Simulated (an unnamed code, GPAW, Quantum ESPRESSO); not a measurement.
# Bilayer ZnCl2: surface electronic structure, part 4 of 8

Wanted: the bands by layer, the work function or ionisation potential, and valence spectra of bilayer ZnCl2.

unnamed code, Quantum ESPRESSO 7.5 and GPAW 26.7.0; DFT, LDA, plane-wave PAW, default files, scalar-relativistic (the session's first sound run).

So far. Step 4 (Layer-resolved bands, DOS and potential): The largest force component on a free atom is 0.076 eV/Å. The relaxation held a dispersion term that this run leaves out, so the two needn't agree; the term doesn't enter the levels.

### Step 7. Projected DOS and spectra

Level of this step: DFT, LDA, plane waves, ultrasoft GBRV pseudopotentials, scalar-relativistic (Quantum ESPRESSO).

projwfc.x splits the states by atom and shell, which the spectra need, since each shell has its own cross section.

Input file projwfc.in:

```
&projwfc
  prefix = 'pes'
  outdir = './tmp'
  filpdos = 'pes'
  ngauss = 0
  degauss = 0.00882
  DeltaE = 0.05
  Emin = -29.49
  Emax = 12.51
/
```

Started as:

```console
$ OMP_NUM_THREADS=1 mpirun -n 4 projwfc.x -in projwfc.in > projwfc.out
```

The log of the run:

```text
[banner, memory and clock lines left out]
Program PROJWFC v.7.5 starts

          URL

     ./tmp/pes.save/

     IMPORTANT: XC functional enforced from input :
     Exchange-correlation= PZ
                           (   1   1   0   0   0   0   0)
     Any further DFT definition will be discarded
     Please, verify this is what you really want

     negative rho (up, down):  5.909E-02 0.000E+00

     Gaussian broadening (read from input): ngauss,degauss=   0    0.008820

     Calling projwave ....
     one sub-group per band group will be used

     linear algebra parallelized on   4 procs

  Problem Sizes
  natomwfc =           42
  nx       =           21
  nbnd     =           43
  nkstot   =           25
  npwx     =         2114
  nkb      =          108

     Atomic states used for projection
     (read from pseudopotential files):

     state #   1: atom   1 (Cl ), wfc  1 (l=0 m= 1)
     state #   2: atom   1 (Cl ), wfc  2 (l=1 m= 1)
     state #   3: atom   1 (Cl ), wfc  2 (l=1 m= 2)
     state #   4: atom   1 (Cl ), wfc  2 (l=1 m= 3)
     state #   5: atom   2 (Zn ), wfc  1 (l=0 m= 1)
     state #   6: atom   2 (Zn ), wfc  2 (l=1 m= 1)
     state #   7: atom   2 (Zn ), wfc  2 (l=1 m= 2)
     state #   8: atom   2 (Zn ), wfc  2 (l=1 m= 3)
     state #   9: atom   2 (Zn ), wfc  3 (l=2 m= 1)
     state #  10: atom   2 (Zn ), wfc  3 (l=2 m= 2)
     state #  11: atom   2 (Zn ), wfc  3 (l=2 m= 3)
     state #  12: atom   2 (Zn ), wfc  3 (l=2 m= 4)
     state #  13: atom   2 (Zn ), wfc  3 (l=2 m= 5)
     state #  14: atom   2 (Zn ), wfc  4 (l=0 m= 1)
     state #  15: atom   2 (Zn ), wfc  5 (l=1 m= 1)
     state #  16: atom   2 (Zn ), wfc  5 (l=1 m= 2)
     state #  17: atom   2 (Zn ), wfc  5 (l=1 m= 3)
     state #  18: atom   3 (Cl ), wfc  1 (l=0 m= 1)
     state #  19: atom   3 (Cl ), wfc  2 (l=1 m= 1)
     state #  20: atom   3 (Cl ), wfc  2 (l=1 m= 2)
     state #  21: atom   3 (Cl ), wfc  2 (l=1 m= 3)
     state #  22: atom   4 (Cl ), wfc  1 (l=0 m= 1)
     state #  23: atom   4 (Cl ), wfc  2 (l=1 m= 1)
     state #  24: atom   4 (Cl ), wfc  2 (l=1 m= 2)
     state #  25: atom   4 (Cl ), wfc  2 (l=1 m= 3)
     state #  26: atom   5 (Zn ), wfc  1 (l=0 m= 1)
     state #  27: atom   5 (Zn ), wfc  2 (l=1 m= 1)
     state #  28: atom   5 (Zn ), wfc  2 (l=1 m= 2)
     state #  29: atom   5 (Zn ), wfc  2 (l=1 m= 3)
     state #  30: atom   5 (Zn ), wfc  3 (l=2 m= 1)
     state #  31: atom   5 (Zn ), wfc  3 (l=2 m= 2)
     state #  32: atom   5 (Zn ), wfc  3 (l=2 m= 3)
     state #  33: atom   5 (Zn ), wfc  3 (l=2 m= 4)
     state #  34: atom   5 (Zn ), wfc  3 (l=2 m= 5)
     state #  35: atom   5 (Zn ), wfc  4 (l=0 m= 1)
     state #  36: atom   5 (Zn ), wfc  5 (l=1 m= 1)
     state #  37: atom   5 (Zn ), wfc  5 (l=1 m= 2)
     state #  38: atom   5 (Zn ), wfc  5 (l=1 m= 3)
     state #  39: atom   6 (Cl ), wfc  1 (l=0 m= 1)
     state #  40: atom   6 (Cl ), wfc  2 (l=1 m= 1)
     state #  41: atom   6 (Cl ), wfc  2 (l=1 m= 2)
     state #  42: atom   6 (Cl ), wfc  2 (l=1 m= 3)

 k =   0.0000000000  0.0000000000  0.0000000000
==== e(   1) =  -125.76358 eV ====
     psi = 0.498*[#   5]+0.498*[#  26]
    |psi|^2 = 1.000
==== e(   2) =  -125.76358 eV ====
     psi = 0.498*[#   5]+0.498*[#  26]
    |psi|^2 = 1.000
==== e(   3) =   -80.41434 eV ====
     psi = 0.500*[#   6]+0.500*[#  27]
    |psi|^2 = 1.000
==== e(   4) =   -80.41432 eV ====
     psi = 0.500*[#   6]+0.500*[#  27]
    |psi|^2 = 1.000
==== e(   5) =   -80.40704 eV ====
     psi = 0.499*[#   7]+0.499*[#  28]
    |psi|^2 = 1.000
==== e(   6) =   -80.40704 eV ====
     psi = 0.499*[#   7]+0.499*[#  28]
    |psi|^2 = 1.000
==== e(   7) =   -80.40620 eV ====
     psi = 0.499*[#   8]+0.499*[#  29]
    |psi|^2 = 1.000
==== e(   8) =   -80.40619 eV ====
     psi = 0.499*[#   8]+0.499*[#  29]
    |psi|^2 = 1.000
==== e(   9) =   -17.13298 eV ====
     psi = 0.282*[#  18]+0.282*[#  22]+0.105*[#  14]+0.105*[#  35]+0.087*[#   1]
          +0.087*[#  39]+0.023*[#  15]+0.023*[#  36]+0.001*[#   2]+0.001*[#  40]

    |psi|^2 = 0.998
==== e(  10) =   -16.82419 eV ====
     psi = 0.236*[#   1]+0.236*[#  39]+0.142*[#  18]+0.142*[#  22]+0.102*[#  14]
          +0.102*[#  35]+0.010*[#  15]+0.010*[#  36]+0.005*[#  19]+0.005*[#  23]
          +0.003*[#   2]+0.003*[#  40]
    |psi|^2 = 0.998
==== e(  11) =   -16.44337 eV ====
     psi = 0.299*[#   1]+0.299*[#  39]+0.103*[#  15]+0.103*[#  36]+0.075*[#  18]
          +0.075*[#  22]+0.011*[#  14]+0.011*[#  35]+0.010*[#  12]+0.010*[#  33]
          +0.002*[#   2]+0.002*[#  40]
    |psi|^2 = 0.998
==== e(  12) =   -16.19199 eV ====
     psi = 0.264*[#  18]+0.264*[#  22]+0.144*[#   1]+0.144*[#  39]+0.073*[#  15]
          +0.073*[#  36]+0.012*[#  12]+0.012*[#  33]+0.003*[#  19]+0.003*[#  23]
          +0.003*[#  14]+0.003*[#  35]
    |psi|^2 = 0.998
==== e(  13) =    -8.29896 eV ====
     psi = 0.427*[#  10]+0.427*[#  31]+0.066*[#  20]+0.066*[#  24]+0.003*[#   3]
          +0.003*[#  41]+0.002*[#  16]+0.002*[#  37]
    |psi|^2 = 0.998
==== e(  14) =    -8.25415 eV ====
     psi = 0.438*[#  10]+0.438*[#  31]+0.056*[#  20]+0.056*[#  24]+0.003*[#   3]
          +0.003*[#  41]+0.002*[#  16]+0.002*[#  37]
    |psi|^2 = 0.998
==== e(  15) =    -8.23950 eV ====
     psi = 0.438*[#  11]+0.438*[#  32]+0.055*[#   4]+0.055*[#  42]+0.004*[#  21]
          +0.004*[#  25]+0.002*[#  17]+0.002*[#  38]
    |psi|^2 = 0.998
==== e(  16) =    -8.23437 eV ====
     psi = 0.439*[#  11]+0.439*[#  32]+0.055*[#   4]+0.055*[#  42]+0.003*[#  21]
          +0.003*[#  25]+0.002*[#  17]+0.002*[#  38]
    |psi|^2 = 0.998
[...]
psi = 0.302*[#  12]+0.302*[#  33]+0.096*[#   9]+0.096*[#  30]+0.082*[#  19]
          +0.082*[#  23]+0.011*[#  15]+0.011*[#  36]+0.004*[#  14]+0.004*[#  35]
          +0.002*[#  18]+0.002*[#  22]+0.001*[#   2]+0.001*[#  40]
[...]
psi = 0.286*[#  12]+0.286*[#  33]+0.146*[#   9]+0.146*[#  30]+0.051*[#   2]
          +0.051*[#  40]+0.006*[#  15]+0.006*[#  36]+0.005*[#   1]+0.005*[#  39]
          +0.004*[#  14]+0.004*[#  35]
[...]
psi = 0.314*[#   9]+0.314*[#  30]+0.117*[#  12]+0.117*[#  33]+0.050*[#   2]
          +0.050*[#  40]+0.006*[#  14]+0.006*[#  19]+0.006*[#  23]+0.006*[#  35]
          +0.005*[#   1]+0.005*[#  39]+0.002*[#  15]+0.002*[#  36]
[...]
psi = 0.300*[#   9]+0.300*[#  30]+0.155*[#  12]+0.155*[#  33]+0.032*[#  19]
          +0.032*[#  23]+0.007*[#  18]+0.007*[#  22]+0.003*[#  14]+0.003*[#  35]
          +0.001*[#  15]+0.001*[#  36]
[...]
psi = 0.500*[#  13]+0.500*[#  34]
[...]
psi = 0.500*[#  13]+0.500*[#  34]
[...]
+0.002*[#   1]+0.002*[#  39]
[...]
+0.003*[#  14]+0.003*[#  35]+0.001*[#  19]+0.001*[#  23]
[...]
k =   0.0000000000  0.2521899925  0.0000000000
[...]
psi = 0.495*[#   5]+0.495*[#  26]+0.003*[#  17]+0.003*[#  38]
[...]
psi = 0.495*[#   5]+0.495*[#  26]+0.003*[#  17]+0.003*[#  38]
[...]
+0.002*[#  12]+0.002*[#  33]
[...]
+0.003*[#  19]+0.003*[#  23]+0.001*[#   2]+0.001*[#  40]
[...]
+0.001*[#  40]
[...]
+0.002*[#  23]
[...]
+0.005*[#  21]+0.005*[#  25]+0.002*[#  14]+0.002*[#  35]
[...]
+0.005*[#  21]+0.005*[#  25]+0.002*[#  15]+0.002*[#  36]
[...]
+0.002*[#  17]+0.002*[#  38]+0.001*[#   1]+0.001*[#  39]
[...]
+0.002*[#  35]
[...]
+0.001*[#  25]
[...]
psi = 0.493*[#  13]+0.493*[#  34]+0.005*[#   3]+0.005*[#  41]
[...]
psi = 0.493*[#  13]+0.493*[#  34]+0.005*[#   3]+0.005*[#  41]
[...]
+0.004*[#  18]+0.004*[#  22]+0.001*[#  17]+0.001*[#  38]
[...]
+0.002*[#  15]+0.002*[#  36]
[...]
+0.002*[#  18]+0.002*[#  22]+0.001*[#  15]+0.001*[#  36]
[...]
+0.002*[#  30]
[...]
k =   0.0000000000  0.3782849887  0.0000000000
[...]
psi = 0.490*[#  13]+0.490*[#  34]+0.009*[#   3]+0.009*[#  41]
[...]
psi = 0.490*[#  13]+0.490*[#  34]+0.009*[#   3]+0.009*[#  41]
[...]
k =   0.0000000000 -0.5043799849  0.0000000000
[...]
psi = 0.498*[#   5]+0.498*[#  26]+0.001*[#   4]+0.001*[#  42]
[...]
psi = 0.498*[#   5]+0.498*[#  26]+0.001*[#   4]+0.001*[#  42]
[...]
psi = 0.489*[#  13]+0.489*[#  34]+0.010*[#   3]+0.010*[#  41]
[...]
psi = 0.489*[#  13]+0.489*[#  34]+0.010*[#   3]+0.010*[#  41]
[...]
psi = 0.488*[#   3]+0.488*[#  41]+0.010*[#  13]+0.010*[#  34]
[...]
psi = 0.488*[#   3]+0.488*[#  41]+0.010*[#  13]+0.010*[#  34]
[...]
psi = 0.362*[#  16]+0.362*[#  37]+0.035*[#  20]+0.035*[#  24]
[...]
k =   0.1250000000  0.0000000000  0.0000000000
[...]
psi = 0.496*[#   5]+0.496*[#  26]+0.002*[#  16]+0.002*[#  37]
[...]
psi = 0.496*[#   5]+0.496*[#  26]+0.002*[#  16]+0.002*[#  37]
[...]
psi = 0.497*[#  13]+0.497*[#  34]+0.002*[#  21]+0.002*[#  25]
[...]
psi = 0.498*[#  13]+0.498*[#  34]+0.002*[#  21]+0.002*[#  25]
[...]
k =   0.1250000000  0.1260949962  0.0000000000
[...]
k =   0.1250000000  0.2521899925  0.0000000000
[...]
psi = 0.495*[#   5]+0.495*[#  26]+0.002*[#  17]+0.002*[#  38]
[...]
psi = 0.495*[#   5]+0.495*[#  26]+0.002*[#  17]+0.002*[#  38]
[...]
k =   0.1250000000  0.3782849887  0.0000000000
[...]
+0.022*[#   4]+0.022*[#  42]+0.009
[... cut ...]
12]+0.021*[#  33]
[...]
+0.006*[#  34]+0.001*[#  18]+0.001*[#  22]
[...]
+0.002*[#  38]+0.002*[#   4]+0.002*[#  42]
[...]
+0.002*[#  14]+0.002*[#  35]+0.001*[#  16]+0.001*[#  37]
[...]
+0.002*[#  26]+0.002*[#  39]
[...]
+0.003*[#  21]+0.003*[#  25]
[...]
+0.001*[#  21]+0.001*[#  25]
[...]
+0.002*[#  21]+0.002*[#  25]
[...]
k =   0.3750000000  0.3782849887  0.0000000000
[...]
psi = 0.497*[#   5]+0.497*[#  26]
[...]
psi = 0.497*[#   5]+0.497*[#  26]
[...]
psi = 0.499*[#   6]+0.499*[#  27]
[...]
psi = 0.499*[#   6]+0.499*[#  27]
[...]
psi = 0.500*[#   7]+0.500*[#  28]
[...]
psi = 0.500*[#   7]+0.500*[#  28]
[...]
psi = 0.500*[#   8]+0.500*[#  29]
[...]
psi = 0.500*[#   8]+0.500*[#  29]
[...]
+0.009*[#  14]+0.009*[#  35]+0.006*[#  15]+0.006*[#  36]
[...]
+0.001*[#  38]+0.001*[#  41]
[...]
+0.006*[#  25]+0.002*[#   9]+0.002*[#  30]
[...]
+0.005*[#  36]+0.002*[#   3]+0.002*[#  41]
[...]
+0.001*[#  37]+0.001*[#  17]+0.001*[#  38]
[...]
+0.001*[#  31]
[...]
+0.006*[#  22]+0.003*[#  13]+0.003*[#  34]
[...]
+0.006*[#  39]+0.002*[#  13]+0.002*[#  34]
[...]
+0.002*[#  38]
[...]
+0.002*[#  37]+0.001*[#   1]+0.001*[#  39]
[...]
+0.001*[#  25]
[...]
+0.001*[#  34]
[...]
+0.002*[#  40]
[...]
+0.001*[#  39]
[...]
+0.001*[#  14]+0.001*[#  35]
[...]
+0.002*[#  30]+0.002*[#  38]+0.002*[#  20]+0.002*[#  24]
[...]
+0.001*[#   4]+0.001*[#  42]+0.001*[#  15]+0.001*[#  36]
[...]
+0.002*[#  14]+0.002*[#  35]+0.002*[#   4]+0.002*[#  42]
[...]
psi = 0.189*[#  21]+0.189*[#  25]+0.177*[#   3]+0.177*[#  41]+0.079*[#  19]
[...]
|psi|^2 = 0.998
==== e(  35) =     3.59595 eV ====
     psi = 0.223*[#  14]+0.223*[#  35]+0.069*[#   4]+0.069*[#  42]+0.048*[#  17]
[...]
+0.001*[#  26]
    |psi|^2 = 0.844
==== e(  36) =     3.61181 eV ====
     psi = 0.116*[#  14]+0.116*[#  35]+0.106*[#  17]+0.106*[#  38]+0.039*[#  20]
[...]
+0.003*[#   3]+0.003*[#  41]+0.001*[#  11]+0.001*[#  32]
    |psi|^2 = 0.830
==== e(  37) =     4.00793 eV ====
     psi = 0.172*[#  16]+0.172*[#  37]+0.122*[#  14]+0.122*[#  35]+0.031*[#  20]
[...]
+0.001*[#   1]
    |psi|^2 = 0.799
==== e(  38) =     4.06885 eV ====
     psi = 0.150*[#  16]+0.150*[#  37]+0.109*[#  17]+0.109*[#  38]+0.054*[#  14]
[...]
+0.003*[#   3]+0.003*[#  41]+0.002*[#   4]+0.002*[#  42]
    |psi|^2 = 0.840
==== e(  39) =     4.59853 eV ====
     psi = 0.150*[#  17]+0.150*[#  38]+0.127*[#  16]+0.127*[#  37]+0.032*[#  19]
          +0.032*[#  23]+0.024*[#   2]+0.024*[#  40]+0.022*[#   1]+0.022*[#  39]
          +0.012*[#  18]+0.012*[#  22]+0.008*[#   3]+0.008*[#  41]+0.005*[#  21]
          +0.005*[#  25]+0.001*[#  14]+0.001*[#  35]+0.001*[#  10]
    |psi|^2 = 0.773
==== e(  40) =     4.60923 eV ====
     psi = 0.173*[#  17]+0.173*[#  38]+0.100*[#  16]+0.100*[#  37]+0.042*[#  14]
          +0.042*[#  35]+0.028*[#   4]+0.028*[#  42]+0.027*[#  19]+0.027*[#  23]
          +0.016*[#   2]+0.016*[#  40]+0.009*[#   1]+0.009*[#  39]+0.009*[#  15]
          +0.009*[#  36]+0.006*[#  18]+0.006*[#  22]+0.002*[#  21]+0.002*[#  25]
          +0.001*[#  11]+0.001*[#  32]
    |psi|^2 = 0.833
==== e(  41) =     6.54032 eV ====
     psi = 0.015*[#  17]+0.015*[#  38]+0.009*[#  15]+0.009*[#  36]+0.006*[#  16]
          +0.006*[#  37]+0.003*[#   2]+0.002*[#   3]+0.003*[#  40]+0.002*[#  41]
          +0.002*[#  21]+0.002*[#  25]+0.002*[#  19]+0.002*[#  20]+0.002*[#  23]
          +0.002*[#  24]+0.001*[#  18]+0.001*[#  22]+0.001*[#   1]+0.001*[#  14]
          +0.001*[#  35]+0.001*[#  39]
    |psi|^2 = 0.087
==== e(  42) =     6.93807 eV ====
     psi = 0.014*[#  16]+0.014*[#  37]+0.007*[#  14]+0.007*[#  35]+0.003*[#
```

Numbers from this step:

- gap from the DOS mesh: 3.965 eV
- share of occupied states in no projected shell: 0.003 of the occupied states in the window

The DOS has structure finer than the step of the table below, so its rows give means over 1 eV, whole bins alone (the curve runs from -16.4 to 8.17 eV). Peaks (eV: height): total -13.7: 16.1, -5.7: 26.9, -5.2: 27.8, -1.3: 9.95; Cl 3p -5.7: 4.30, -2.9: 4.06, -1.3: 8.7, -0.4: 6.47; Zn 3d -5.7: 21.8, -5.2: 26.2; Zn 4p -13.7: 2.04, 6.1: 1.03, 7.3: 3.45, 7.7: 2.60; Zn 4s -5.8: 0.605, -4.3: 0.818, 5.6: 1.49, 6.1: 2.37.

Table of DOS by E, zero at the valence-band maximum; means over each step; values in states/eV/cell:

| E (eV) | total | Cl 3p | Zn 3d | Zn 4p | Zn 4s | Cl 3s |
| --- | --- | --- | --- | --- | --- | --- |
| -15 | 0.236 | 0.00102 | 9.1e-4 | 0.0258 | 0.0369 | 0.170 |
| -14 | 7.52 | 0.0364 | 0.152 | 0.960 | 0.305 | 6.06 |
| -13 | 0.239 | 8.0e-4 | 0.00675 | 0.0264 | 8.9e-4 | 0.204 |
| -12 | 0 | 0 | 0 | 0 | 0 | 0 |
| -11 | 0 | 0 | 0 | 0 | 0 | 0 |
| -10 | 0 | 0 | 0 | 0 | 0 | 0 |
| -9 | 0 | 0 | 0 | 0 | 0 | 0 |
| -8 | 0 | 0 | 0 | 0 | 0 | 0 |
| -7 | 0 | 0 | 0 | 0 | 0 | 0 |
| -6 | 9.10 | 1.37 | 7.47 | 0.0526 | 0.173 | 0.0130 |
| -5 | 11.8 | 1.06 | 10.3 | 0.126 | 0.197 | 0.122 |
| -4 | 2.86 | 1.59 | 0.526 | 0.0639 | 0.506 | 0.152 |
| -3 | 3.50 | 2.55 | 0.276 | 0.495 | 0.0647 | 0.0936 |
| -2 | 6.16 | 5.02 | 0.529 | 0.469 | 0.0463 | 0.0583 |
| -1 | 8.22 | 7.35 | 0.566 | 0.215 | 0.0192 | 0.0318 |
| 0 | 2.34 | 2.20 | 0.118 | 0.00857 | 0.00180 | 0.00403 |
| 1 | 0 | 0 | 0 | 0 | 0 | 0 |
| 2 | 0 | 0 | 0 | 0 | 0 | 0 |
| 3 | 0 | 0 | 0 | 0 | 0 | 0 |
| 4 | 0.140 | 0.0291 | 9.4e-5 | 0.00818 | 0.0752 | 0.0229 |
| 5 | 1.31 | 0.297 | 0.00119 | 0.158 | 0.623 | 0.161 |
| 6 | 3.38 | 0.748 | 0.00695 | 0.711 | 1.26 | 0.241 |
| 7 | 4.10 | 0.457 | 0.0108 | 2.00 | 0.159 | 0.236 |

Simulated valence spectra by photon energy, shown to 13 eV, since a deeper line would dwarf them at some energies; the 100 % can be that line's tail at the edge; this run's widths, added to any smearing of the DOS itself: Gaussian 0.3 eV, Lorentzian 0.1 eV. Table of intensity by binding energy, zero at the valence-band maximum; values in % of the maximum within 13 eV:

| binding energy (eV) | 21.2 eV | 100 eV | 250 eV | 1486.7 eV | 5414.7 eV |
| --- | --- | --- | --- | --- | --- |
| -1 | 0.831 | 0.130 | 0.121 | 0.183 | 0.314 |
| 0 | 19.3 | 2.08 | 1.88 | 3.28 | 5.78 |
| 1 | 92.4 | 10.7 | 9.67 | 16.4 | 28.8 |
| 2 | 57.5 | 7.47 | 6.85 | 11.3 | 20.4 |
| 3 | 39.3 | 5.31 | 4.99 | 8.52 | 17.0 |
| 4 | 19.2 | 4.68 | 4.52 | 7.01 | 17.4 |
| 5 | 29.1 | 49.2 | 49.2 | 49.5 | 51.3 |
| 6 | 25.4 | 29.9 | 29.9 | 30.6 | 32.3 |
| 7 | 0.672 | 0.729 | 0.726 | 0.760 | 0.876 |
| 8 | 0.277 | 0.258 | 0.257 | 0.282 | 0.385 |
| 9 | 0.162 | 0.136 | 0.136 | 0.162 | 0.285 |
| 10 | 0.109 | 0.0881 | 0.0876 | 0.123 | 0.298 |
| 11 | 0.0797 | 0.0678 | 0.0675 | 0.127 | 0.432 |
| 12 | - | 0.0709 | 0.0710 | 0.208 | 0.935 |

Spectra as before, but with a recipe of its own (widths, and in some runs the light), which changes peak heights and what is resolved: Gaussian 0.3 eV, Lorentzian 0.1 eV plus 0 times the binding energy, unpolarised light, analyser at 45°, emission 60° from the normal, Fermi edge at 300 K; some photon energies differ too.

[end of part 4 of 8]

[Logs are printed without paths, hosts, clocks, repeated set-up lines and the standing remarks that a program may print on its own settings, such as how far it seeks lower states.]

[Hosts, paths, dates, database ids (printed as entryN), source tags and the programs' standing remarks are cut or masked in the printed files.]

[Maps of the electrostatic potential energy from the unnamed code leave out the sawtooth potential of an applied field or a dipole correction, so their vacuum need not be flat; work functions include it.]
